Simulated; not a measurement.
## Beyond Born charges in C

How large are the quadrupole terms of the long-range electron–phonon coupling in C? The cell was relaxed beforehand at this level; its volume lies 8.3 % over that of the starting entry.

Calculated with an electronic-structure code; DFT PBEsol, scalar-relativistic, plane waves, norm-conserving pseudopotentials.

The database entry behind the starting cell is an old determination (1942), so it need not match the best structure at ambient conditions.

**1. Set-up**

It takes space group R-3m (No. 166, trigonal). The conventional cell has a = 2.462 Å, b = 2.462 Å, c = 10.801 Å, α = 90.00°, β = 90.00°, γ = 120.00°. Nearest to C lie 3 C at 1.42 Å.

As a file:

```cif
data_structure
_symmetry_space_group_name_H-M 'R-3m:H'
_symmetry_Int_Tables_number 166
_cell_length_a 2.4620
_cell_length_b 2.4620
_cell_length_c 10.8009
_cell_angle_alpha 90.000
_cell_angle_beta 90.000
_cell_angle_gamma 120.000
_cell_volume 56.70
loop_
_atom_site_label
_atom_site_type_symbol
_atom_site_symmetry_multiplicity
_atom_site_Wyckoff_symbol
_atom_site_fract_x
_atom_site_fract_y
_atom_site_fract_z
_atom_site_occupancy
C1 C 6 c 0.00000 0.00000 0.83336 1
```

**2. Tight relaxation**

The runs that follow take small differences, which need a base closer to rest than an ordinary relaxation gives.

Input file input.yaml:

```yaml
crystal:
  lattice:
    - [1.2309849869, 0.7107096928, 3.6002855946]
    - [-1.2309849869, 0.7107096928, 3.6002855946]
    - [0.0, -1.4214188479, 3.6002857007]
  atoms:
    - { symbol: C, position: [0.8333589877, 0.8333589877, 0.8333589877] }
    - { symbol: C, position: [0.1666410123, 0.1666410123, 0.1666410123] }
kpoints:
  mp_grid: { grid: [18, 18, 18] }
hamiltonian:
  xc: pbesol
  pseudopotentials: { kind: nc }
scf:
  occupations: { method: fixed }
output:
  forces: true
  stress: true
  eigenvalues: true
relax:
  adjacent_minimum: "off"
  f_tol: 0.001
  max_steps: 60
  cell: { stress_tol: 0.01 }
```

Command:

```console
dft run input.yaml --threads 4 --pin off --max-ram 9216MiB --backend cpu --events-out ev --progress --plain --runs-dir out
```

Numbers of over 12 decimals in the logs are rounded to 6 here.

The log of the run:

```text
basis.fft_grid_basis auto: the FFT boxes are laid along the combinations [[1, 0, -1], [0, 1, -1], [0, 0, 1]] of the cell's own vectors, 2.462, 2.462 and 3.871 Å long. The dense box has 27×27×45 points. Along the cell's own vectors, as sized, it would have 45×45×45, 2.78 times as many. Of the 12 symmetry operations that the crystal satisfies within crystal.symmetry.tolerance (time reversal apart; of a slab, those that [...]
Engine: dft, x86_64-unknown-linux-gnu
Pseudopotentials: kind: nc
Pseudopotential: C, nc, valence charge 4, recommended cutoff 1115.666836 eV (normal), C.nc.paw (PseudoDojo's, or run here from an input of PseudoDojo's)
Functional definition: PBEsol
  exchange = pbesol_x
  correlation = pbesol_c
Crystal: 2 atoms, lattice volume = 18.899 Å³
Basis set: ecut = 1115.666836 eV, 1633 PW (Γ), FFT grids on a1−a3, a2−a3, a3, exchange–correlation on 54×54×90 points (8 copies of the dense FFT grid, shifted against one another)
Bands: 8, of which v1, the nominal top of the filled ones, is band 4 counted from 1 (3 counted from 0)
Symmetry: 12 space group operations
Space group: R-3m (ITA 166), of the structure as read, at distance tolerance 2.7e-5 Å
k-points: 580 of 5832
Non-local potential: C, projectors of the file, l = 0: 2, l = 1: 2
Initial density: superposition of atomic densities (chi_scale 0.1, normalization cell)
Initial wavefunctions: pseudopotential atomic-orbital guess
Functional: x = pbesol(κ = 0.804, μ = 0.123457), c = pbesol(β = 0.046)
SCF iter   1: F=—  HF=-328.023806 eV  |F-HF|=—  |Δ(HF+E_count)|=         —  Δρ=1.27e-1  dr2=2.66e0  ethr=3.10e-3  ⟨swp⟩=5.6  Hψ=33549  notcnv=0  defer=1057
preconditioner: auto → none  [insulator: Δε(μ)=0.322 eV  Ē_g=19.108 eV  n_scr=2 (ndim 8)  ℏωp=24.2 eV  f_vac=0.000  ε∞_Penn≈2.6]
SCF iter   2: F=—  HF=-326.885612 eV  |F-HF|=—  |Δ(HF+E_count)|=    1.14e0  Δρ=4.41e-2  dr2=2.16e-1  ethr=3.10e-3  ⟨swp⟩=3.0  Hψ=14278  notcnv=0  defer=1081
SCF iter   3: F=—  HF=-326.805106 eV  |F-HF|=—  |Δ(HF+E_count)|=   8.05e-2  Δρ=8.59e-3  dr2=4.14e-3  ethr=2.70e-3  ⟨swp⟩=2.7  Hψ=9983  notcnv=0  defer=1125
SCF iter   4: F=—  HF=-326.804892 eV  |F-HF|=—  |Δ(HF+E_count)|=   2.14e-4  Δρ=3.50e-4  dr2=8.84e-6  ethr=5.17e-5  ⟨swp⟩=2.5  Hψ=8440  notcnv=0  defer=1152
SCF iter   5: F=—  HF=-326.804900 eV  |F-HF|=—  |Δ(HF+E_count)|=   7.60e-6  Δρ=1.03e-4  dr2=5.76e-7  ethr=1.11e-7  ⟨swp⟩=2.7  Hψ=7376  notcnv=0  defer=1113
SCF iter   6: F=-326.804900 eV  HF=-326.804900 eV  |F-HF|=1.74e-8  |Δ(HF+E_count)|=   3.17e-7  Δρ=2.57e-5  dr2=4.12e-8  ethr=1.25e-9  ⟨swp⟩=10.1  Hψ=30185  notcnv=0
SCF 1 converged in 6 iterations: F = -326.804900 eV  dr2 = 4.12e-8
relax step   1: F+E_penalty+E_count = -326.80489983 eV  Δ(F+E_penalty+E_count) = +0.000e0 eV  max|allowed force component| = 2.361e-4 eV/Å  Δτ_max = 0.0000 Å  P = +0.015 GPa  Ω = 18.899 Å³  (6 SCF iters, dr2 threshold 1.00e-7 eV, accepted)
Crystal: 2 atoms, lattice volume = 18.908 Å³
Initial density: handed on by an earlier stage of this run
Initial wavefunctions: those handed on with the density
iter 1 solved again at ethr=1.52e-8 eV; its pass at ethr=3.10e-3 eV (dr2=1.22e-6 eV) is discarded
SCF iter   1: F=—  HF=-326.804893 eV  |F-HF|=—  |Δ(HF+E_count)|=         —  Δρ=6.10e-5  dr2=9.03e-7  ethr=1.52e-8  ⟨swp⟩=2.4  Hψ=35103  notcnv=0
preconditioner: auto → none  [insulator: Δε(μ)=0.436 eV  Ē_g=18.195 eV  n_scr=2 (ndim 8)  ℏωp=24.2 eV  f_vac=0.059  ε∞_Penn≈2.8]
SCF iter   2: F=—  HF=-326.804893 eV  |F-HF|=—  |Δ(HF+E_count)|=   2.67e-7  Δρ=2.40e-5  dr2=8.74e-8  ethr=1.13e-8  ⟨swp⟩=2.3  Hψ=6483  notcnv=0
SCF iter   3: F=—  HF=-326.804893 eV  |F-HF|=—  |Δ(HF+E_count)|=   4.88e-9  Δρ=6.17e-6  dr2=2.48e-9  ethr=1.09e-9  ⟨swp⟩=2.6  Hψ=6867  notcnv=0
SCF iter   4: F=-326.804893 eV  HF=-326.804893 eV  |F-HF|=3.07e-12  |Δ(HF+E_count)|=   1.19e-9  Δρ=1.43e-7  dr2=1.36e-12  ethr=2.77e-11  ⟨swp⟩=6.8  Hψ=28389  notcnv=0
SCF 2 converged in 4 iterations: F = -326.804893 eV  dr2 = 1.36e-12
relax step   2: F+E_penalty+E_count = -326.80489322 eV  Δ(F+E_penalty+E_count) = +6.613e-6 eV  max|allowed force component| = 1.088e-4 eV/Å  Δτ_max = 0.0000 Å  P = +0.012 GPa  Ω = 18.908 Å³  energy of the carried Pulay correction = -8.178e-6 eV  (4 SCF iters, dr2 threshold 2.22e-9 eV, accepted)
Crystal: 2 atoms, lattice volume = 18.943 Å³
Basis set: ecut = 1115.666836 eV, 1639 PW (Γ), FFT grids on a1−a3, a2−a3, a3, exchange–correlation on 54×54×90 points (8 copies of the dense FFT grid, shifted against one another)
iter 1 solved again at ethr=2.49e-7 eV; its pass at ethr=3.10e-3 eV (dr2=1.99e-5 eV) is discarded
SCF iter   1: F=—  HF=-326.804871 eV  |F-HF|=—  |Δ(HF+E_count)|=         —  Δρ=2.37e-4  dr2=1.47e-5  ethr=2.49e-7  ⟨swp⟩=2.4  Hψ=36090  notcnv=0  defer=1122
preconditioner: auto → none  [insulator: Δε(μ)=0.432 eV  Ē_g=18.189 eV  n_scr=2 (ndim 8)  ℏωp=24.1 eV  f_vac=0.065  ε∞_Penn≈2.8]
SCF iter   2: F=—  HF=-326.804866 eV  |F-HF|=—  |Δ(HF+E_count)|=   5.23e-6  Δρ=8.21e-5  dr2=1.23e-6  ethr=1.84e-7  ⟨swp⟩=2.5  Hψ=6755  notcnv=0  defer=29
SCF iter   3: F=—  HF=-326.804866 eV  |F-HF|=—  |Δ(HF+E_count)|=   1.88e-7  Δρ=2.13e-5  dr2=3.05e-8  ethr=1.53e-8  ⟨swp⟩=2.8  Hψ=7035  notcnv=0
SCF iter   4: F=-326.804866 eV  HF=-326.804866 eV  |F-HF|=2.93e-11  |Δ(HF+E_count)|=   1.94e-8  Δρ=5.22e-7  dr2=3.65e-11  ethr=1.71e-11  ⟨swp⟩=6.3  Hψ=32527  notcnv=0
SCF 3 converged in 4 iterations: F = -326.804866 eV  dr2 = 3.65e-11
relax step   3: F+E_penalty+E_count = -326.80486574 eV  Δ(F+E_penalty+E_count) = +2.749e-5 eV  max|allowed force component| = 3.469e-4 eV/Å  Δτ_max = 0.0000 Å  P = -0.008 GPa  Ω = 18.943 Å³  energy of the carried Pulay correction = -3.818e-5 eV  (4 SCF iters, dr2 threshold 1.36e-9 eV, accepted)
[...]
relax step   4: F+E_penalty+E_count = -326.80486579 eV  Δ(F+E_penalty+E_count) = -5.693e-8 eV  max|allowed force component| = 8.335e-5 eV/Å  Δτ_max = 0.0000 Å  P = -0.002 GPa  Ω = 18.943 Å³  energy of the carried Pulay correction = -3.814e-5 eV  (2 SCF iters, dr2 threshold 4.07e-10 eV, accepted)
Initial wavefunctions: pseudopotential atomic-orbital guess (no wavefunctions were taken with the density)
iter 1 solved again at ethr=2.05e-8 eV; its pass at ethr=3.10e-3 eV (dr2=1.64e-6 eV) is discarded
SCF iter   1: F=—  HF=-326.804905 eV  |F-HF|=—  |Δ(HF+E_count)|=         —  Δρ=6.49e-6  dr2=6.51e-10  ethr=2.05e-8  ⟨swp⟩=4.3  Hψ=49726  notcnv=0  defer=1150
SCF iter   2: F=—  HF=-326.804905 eV  |F-HF|=—  |Δ(HF+E_count)|=   2.73e-8  Δρ=3.25e-6  dr2=1.18e-10  ethr=8.14e-12  ⟨swp⟩=3.1  Hψ=8285  notcnv=0  defer=1039
SCF iter   3: F=—  HF=-326.804905 eV  |F-HF|=—  |Δ(HF+E_count)|=   2.93e-9  Δρ=4.27e-7  dr2=1.89e-12  ethr=1.47e-12  ⟨swp⟩=2.0  Hψ=6969  notcnv=0  defer=1039
SCF iter   4: F=-326.804905 eV  HF=-326.804905 eV  |F-HF|=0.00e0  |Δ(HF+E_count)|=  5.72e-11  Δρ=2.60e-8  dr2=1.30e-14  ethr=1.00e-12  ⟨swp⟩=10.1  Hψ=27810  notcnv=0
SCF 5 converged in 4 iterations: F = -326.804905 eV  dr2 = 1.30e-14
relax step   5: F+E_penalty+E_count = -326.80490478 eV  Δ(F+E_penalty+E_count) = -3.898e-5 eV  max|allowed force component| = 9.423e-5 eV/Å  Δτ_max = 0.0000 Å  P = +0.002 GPa  Ω = 18.943 Å³  stress off target by 7.67e-3 GPa  SCF on the basis re-selected at this cell (its energy is not comparable with the rows above)  (4 SCF iters)
basis re-selected at this cell: Δ(F+E_penalty+E_count) = -3.898e-5 eV, ΔP = +0.004 GPa vs the last step (what re-selecting the basis moved, of the pressure what is left beyond the Pulay correction that the steps carried, after the strain that the cell walked since its last selection, with what the two solves' SCF thresholds leave and, on support functions, any second-order correction that the steps lacked; it is no m [...]
SCF converged after 4 iterations
Free energy (F): -326.804905 eV
Harris-Foulkes:  -326.804905 eV  (|F-HF|=0.00e0)
Internal energy: -326.804905 eV  (E = F + TS)
E sigma→0 (E₀):  -326.804905 eV
Fermi energy:    5.975153 eV
--- Per-component energies (eV) ---
  E_band       = -23.620034
  E_kinetic    = 228.045837
  E_local      = -324.262339  (includes V_loc(G=0)·N_el)
  E_nonlocal   = -15.880432
  E_hartree    = 107.964095
  E_xc         = -115.770983
  E_vxc        = -127.451290  (∫ρ·V_xc dr)
  E_ewald      = -206.901084
  E_smearing   = -0.000000  (= −TS)
  E_closure    = 0.000000  (closes the sum)
  Σ components = -326.804905   (vs F -326.804905, Δ=0.00e0)
--- Forces (eV/Å), atoms counted from 1 ---
  atom   1  C     -0.00000000    -0.00000000    -0.00009423
  atom   2  C      0.00000000     0.00000000     0.00009423
  max |Σ_I F_I| component: 0.00e0 eV/Å
--- Stress (GPa, compression-positive) ---
       -0.001103      -0.000000      -0.000000
       -0.000000      -0.001103       0.000000
       -0.000000       0.000000       0.007667
  P = ⅓ Tr σ = 0.0018 GPa (0.018 kbar)
--- Band table (eV; the first three rows and the last of 580) ---
  k-point 0: bands = ["-13.4217", "-0.7796", "3.2140", "3.2140", "9.7552", "14.6230", "14.6230", "17.6278"]
  k-point 1: bands = ["-13.3476", "-0.6995", "2.9151", "3.0552", "9.8603", "14.6641", "14.9417", "17.3690"]
  k-point 2: bands = ["-13.1256", "-0.4602", "2.0933", "2.6335", "10.1754", "14.7135", "15.8388", "16.6371"]
  k-point 579: bands = ["-13.2504", "-2.1462", "3.2057", "3.2057", "14.5955", "14.5955", "14.9440", "17.7450"]
--- Relaxed structure (4 steps of the walk, 4 accepted, 1 SCFs on fresh bases) ---
  F+E_penalty+E_count = -326.80490478 eV   max|allowed force component| = 9.423e-5 eV/Å   (the final SCF, on the basis selected at the relaxed cell)
  cell:  # Å, volume = 18.9432 Å³
    - [1.231000, 0.710718, 3.608672]
    - [-1.231000, 0.710718, 3.608672]
    - [0, -1.421436, 3.608672]
  atoms:
    - { symbol: C, position: [0.833359, 0.833359, 0.833359] }
    - { symbol: C, position: [0.166641, 0.166641, 0.166641] }
```

It took 54 s on 4 threads of Intel Xeon at 2.50GHz (Skylake/Cascade Lake), shared host; peak memory 0.65 GiB; 3.3 min of CPU time.

Step by step:

```csv
step,energy less that of the first step (eV),largest force component (eV/Å),pressure (GPa),volume (Å³)
1,0.0000,0.0002,0.02,18.90
2,0.0000,0.0001,0.01,18.91
3,0.0000,0.0003,-0.01,18.94
4,0.0000,0.0001,0.00,18.94
5*,0.0000,0.0001,0.00,18.94
```

Relaxation steps marked * repeat the geometry before them on a plane-wave basis chosen anew for their cell, so energy and pressure can jump there.

The run keeps the 12 symmetry operations that it works with, so distortions that break them were not tested.

```csv
"conventional cell, symmetrised",before,after,change
a (Å),2.462,2.462,+0.0 %
b (Å),2.462,2.462,+0.0 %
c (Å),10.801,10.826,+0.2 %
volume (Å³/atom),9.45,9.47,+0.2 %
```

Final coordinates:

```cif
data_structure
_symmetry_space_group_name_H-M 'P 1'
_symmetry_Int_Tables_number 1
_cell_length_a 3.8785
_cell_length_b 3.8785
_cell_length_c 3.8785
_cell_angle_alpha 37.010
_cell_angle_beta 37.010
_cell_angle_gamma 37.010
_cell_volume 18.94
loop_
_atom_site_label
_atom_site_type_symbol
_atom_site_fract_x
_atom_site_fract_y
_atom_site_fract_z
_atom_site_occupancy
C1 C 0.83336 0.83336 0.83336 1
C2 C 0.16664 0.16664 0.16664 1
```

Numbers from this step:

| Quantity | Value |
| --- | --- |
| free energy | -326.8049 eV |
| pressure | 0.001820 GPa |
| energy per atom | -163.4025 eV |
| volume per atom | 9.472 Å³/atom |
| VBM k | 0, 0.3333, -0.3333 |
| CBM k | 0, 0.3333, -0.3333 |
| gap on the ground-state mesh | 0.4312 eV |
| direct gap on the ground-state mesh | 0.4312 eV |

The cell grew by 0.2 % in volume.

**3. Dynamical quadrupoles**

Beyond the dipole, a moving atom induces a quadrupole, which enters the long-range coupling of acoustic modes.

input.yaml, the sections that differ from step 2:

```yaml
crystal:
  lattice:
    - [1.2310001817, 0.7107184659, 3.6086718982]
    - [-1.2310001817, 0.7107184659, 3.6086718982]
    - [0.0, -1.4214363929, 3.6086720043]
  atoms:
    - { symbol: C, position: [0.8333592573, 0.8333592573, 0.8333592573] }
    - { symbol: C, position: [0.1666407427, 0.1666407427, 0.1666407427] }
output:
  eigenvalues: true
phonons:
  method: dfpt
  dielectric: true
  rigid_motions: translations
  dynamical_quadrupoles: true
# kpoints, hamiltonian, scf: as in step 2
# relax: removed
```

The log of the run:

```text
Engine: dft, x86_64-unknown-linux-gnu
Pseudopotentials: kind: nc
Pseudopotential: C, nc, valence charge 4, recommended cutoff 1115.666836 eV (normal), C.nc.paw (PseudoDojo's, or run here from an input of PseudoDojo's)
Functional definition: PBEsol
  exchange = pbesol_x
  correlation = pbesol_c
Crystal: 2 atoms, lattice volume = 18.943 Å³
Basis set: ecut = 1115.666836 eV, 1639 PW (Γ), exchange–correlation on 90×90×90 points (8 copies of the dense FFT grid, shifted against one another)
Bands: 8, of which v1, the nominal top of the filled ones, is band 4 counted from 1 (3 counted from 0)
Symmetry: 12 space group operations
k-points: 1550 of 5832 (irreducible under 2 space group operations, time reversal used)
Non-local potential: C, projectors of the file, l = 0: 2, l = 1: 2
Initial density: superposition of atomic densities (chi_scale 0.1, normalization cell)
Initial wavefunctions: pseudopotential atomic-orbital guess
Functional: x = pbesol(κ = 0.804, μ = 0.123457), c = pbesol(β = 0.046)
SCF iter   1: F=—  HF=-328.024475 eV  |F-HF|=—  |Δ(HF+E_count)|=         —  Δρ=1.27e-1  dr2=2.66e0  ethr=3.10e-3  ⟨swp⟩=5.7  Hψ=89768  notcnv=0  defer=2883
preconditioner: auto → none  [insulator: Δε(μ)=0.317 eV  Ē_g=19.104 eV  n_scr=2 (ndim 8)  ℏωp=24.1 eV  f_vac=0.000  ε∞_Penn≈2.6]
SCF iter   2: F=—  HF=-326.885582 eV  |F-HF|=—  |Δ(HF+E_count)|=    1.14e0  Δρ=4.40e-2  dr2=2.16e-1  ethr=3.10e-3  ⟨swp⟩=3.0  Hψ=38183  notcnv=0  defer=2915
SCF iter   3: F=—  HF=-326.805106 eV  |F-HF|=—  |Δ(HF+E_count)|=   8.05e-2  Δρ=8.58e-3  dr2=4.14e-3  ethr=2.69e-3  ⟨swp⟩=2.7  Hψ=26434  notcnv=0  defer=3017
SCF iter   4: F=—  HF=-326.804893 eV  |F-HF|=—  |Δ(HF+E_count)|=   2.13e-4  Δρ=3.49e-4  dr2=8.78e-6  ethr=5.17e-5  ⟨swp⟩=2.4  Hψ=22691  notcnv=0  defer=3092
SCF iter   5: F=—  HF=-326.804900 eV  |F-HF|=—  |Δ(HF+E_count)|=   7.20e-6  Δρ=1.03e-4  dr2=5.74e-7  ethr=1.10e-7  ⟨swp⟩=2.7  Hψ=19640  notcnv=0  defer=2991
SCF iter   6: F=—  HF=-326.804905 eV  |F-HF|=—  |Δ(HF+E_count)|=   4.40e-6  Δρ=2.54e-5  dr2=4.01e-8  ethr=7.17e-9  ⟨swp⟩=2.5  Hψ=18379  notcnv=0  defer=1414
SCF iter   7: F=—  HF=-326.804905 eV  |F-HF|=—  |Δ(HF+E_count)|=   1.19e-8  Δρ=4.35e-6  dr2=1.10e-9  ethr=5.01e-10  ⟨swp⟩=2.0  Hψ=17082  notcnv=0  defer=1423
SCF iter   8: F=-326.804905 eV  HF=-326.804905 eV  |F-HF|=3.41e-13  |Δ(HF+E_count)|=  2.76e-10  Δρ=1.61e-7  dr2=1.64e-12  ethr=1.25e-12  ⟨swp⟩=10.7  Hψ=82735  notcnv=0
SCF 1 converged in 8 iterations: F = -326.804905 eV  dr2 = 1.64e-12
NSCF: frozen V_eff on 103 k-points
DFPT response loops at Γ: preconditioner auto → none (the input reference at scf.mixing.eps_inf says where Resta's filter doesn't serve); β = 0.50; Broyden in place of MSR1
WARN: field response: the 18×18×18 k-mesh looks too coarse for the field response at k = (0.0556, 0.3889, -0.2778), direct gap 0.435 eV: take ε∞, Z* and everything formed from them as unconverged in the mesh. The response there varies over an interband length of 27.74 Å as this mesh's differences read it, which a coarse mesh reads short; the mesh's real-space period, 44.3 Å, is under 14 times that, 388.4 Å: field_mesh: auto, beside no phonons.dynamical_quadrupoles, solves it inside a basis that this mesh spans and, under method: fd, where it gets none, on a denser mesh; else type a denser kpoints.mp_grid, and compare
phonons.dynamical_quadrupoles, q = [0.0217, 0.0074, 0.0099]: solved on the whole k mesh, with every displacement of the atoms that it solves, because it does not carry the k mesh onto itself
NSCF: frozen V_eff on 11664 k-points
DFPT response loops at q = (0.021667, 0.00737062, 0.00993775) (fractional): preconditioner auto → Resta (q_TF=auto, 2.363 Å⁻¹)  ε∞=16.4 (no band partly filled); β = 1.00, the filter's whole step (`scf.mixing.beta` (0.50) is not read by the response loops at its default; to damp them type it under 1.00, their step now; it binds the ground state too); Broyden in place of MSR1
phonons.dynamical_quadrupoles, q = [0.0433, 0.0147, 0.0199]: solved on the whole k mesh, with every displacement of the atoms that it solves, because it does not carry the k mesh onto itself
NSCF: frozen V_eff on 11664 k-points
DFPT response loops at q = (0.043333, 0.014741, 0.019876) (fractional): preconditioner auto → Resta (q_TF=auto, 2.363 Å⁻¹)  ε∞=47.7 (no band partly filled); β = 1.00, the filter's whole step (`scf.mixing.beta` (0.50) is not read by the response loops at its default; to damp them type it under 1.00, their step now; it binds the ground state too); Broyden in place of MSR1
phonons.dynamical_quadrupoles, q = [0.0867, 0.0295, 0.0398]: solved on the whole k mesh, with every displacement of the atoms that it solves, because it does not carry the k mesh onto itself
NSCF: frozen V_eff on 11664 k-points
DFPT response loops at q = (0.086666, 0.029482, 0.039751) (fractional): preconditioner auto → Resta (q_TF=auto, 2.363 Å⁻¹)  ε∞=12.0 (no band partly filled); β = 1.00, the filter's whole step (`scf.mixing.beta` (0.50) is not read by the response loops at its default; to damp them type it under 1.00, their step now; it binds the ground state too); Broyden in place of MSR1
```

Elapsed: 82 min, on 4 threads; peak memory 5.9 GiB.

The run was cut off at the time limit after its SCF cycle had converged; no result of it is taken.

The program's message: “Warning: RAYON_NUM_THREADS=4 ignore”

(Continued in part 2 of 2.)

[Launcher and loader lines and one remark on files are left out of these logs.]

[Logs are printed without paths, hosts, clocks, repeated set-up lines and the standing remarks that a program may print on its own settings, such as how far it seeks lower states.]

[Hosts, paths, dates, database ids (printed as entryN), source tags and the programs' standing remarks are cut or masked in the printed files.]
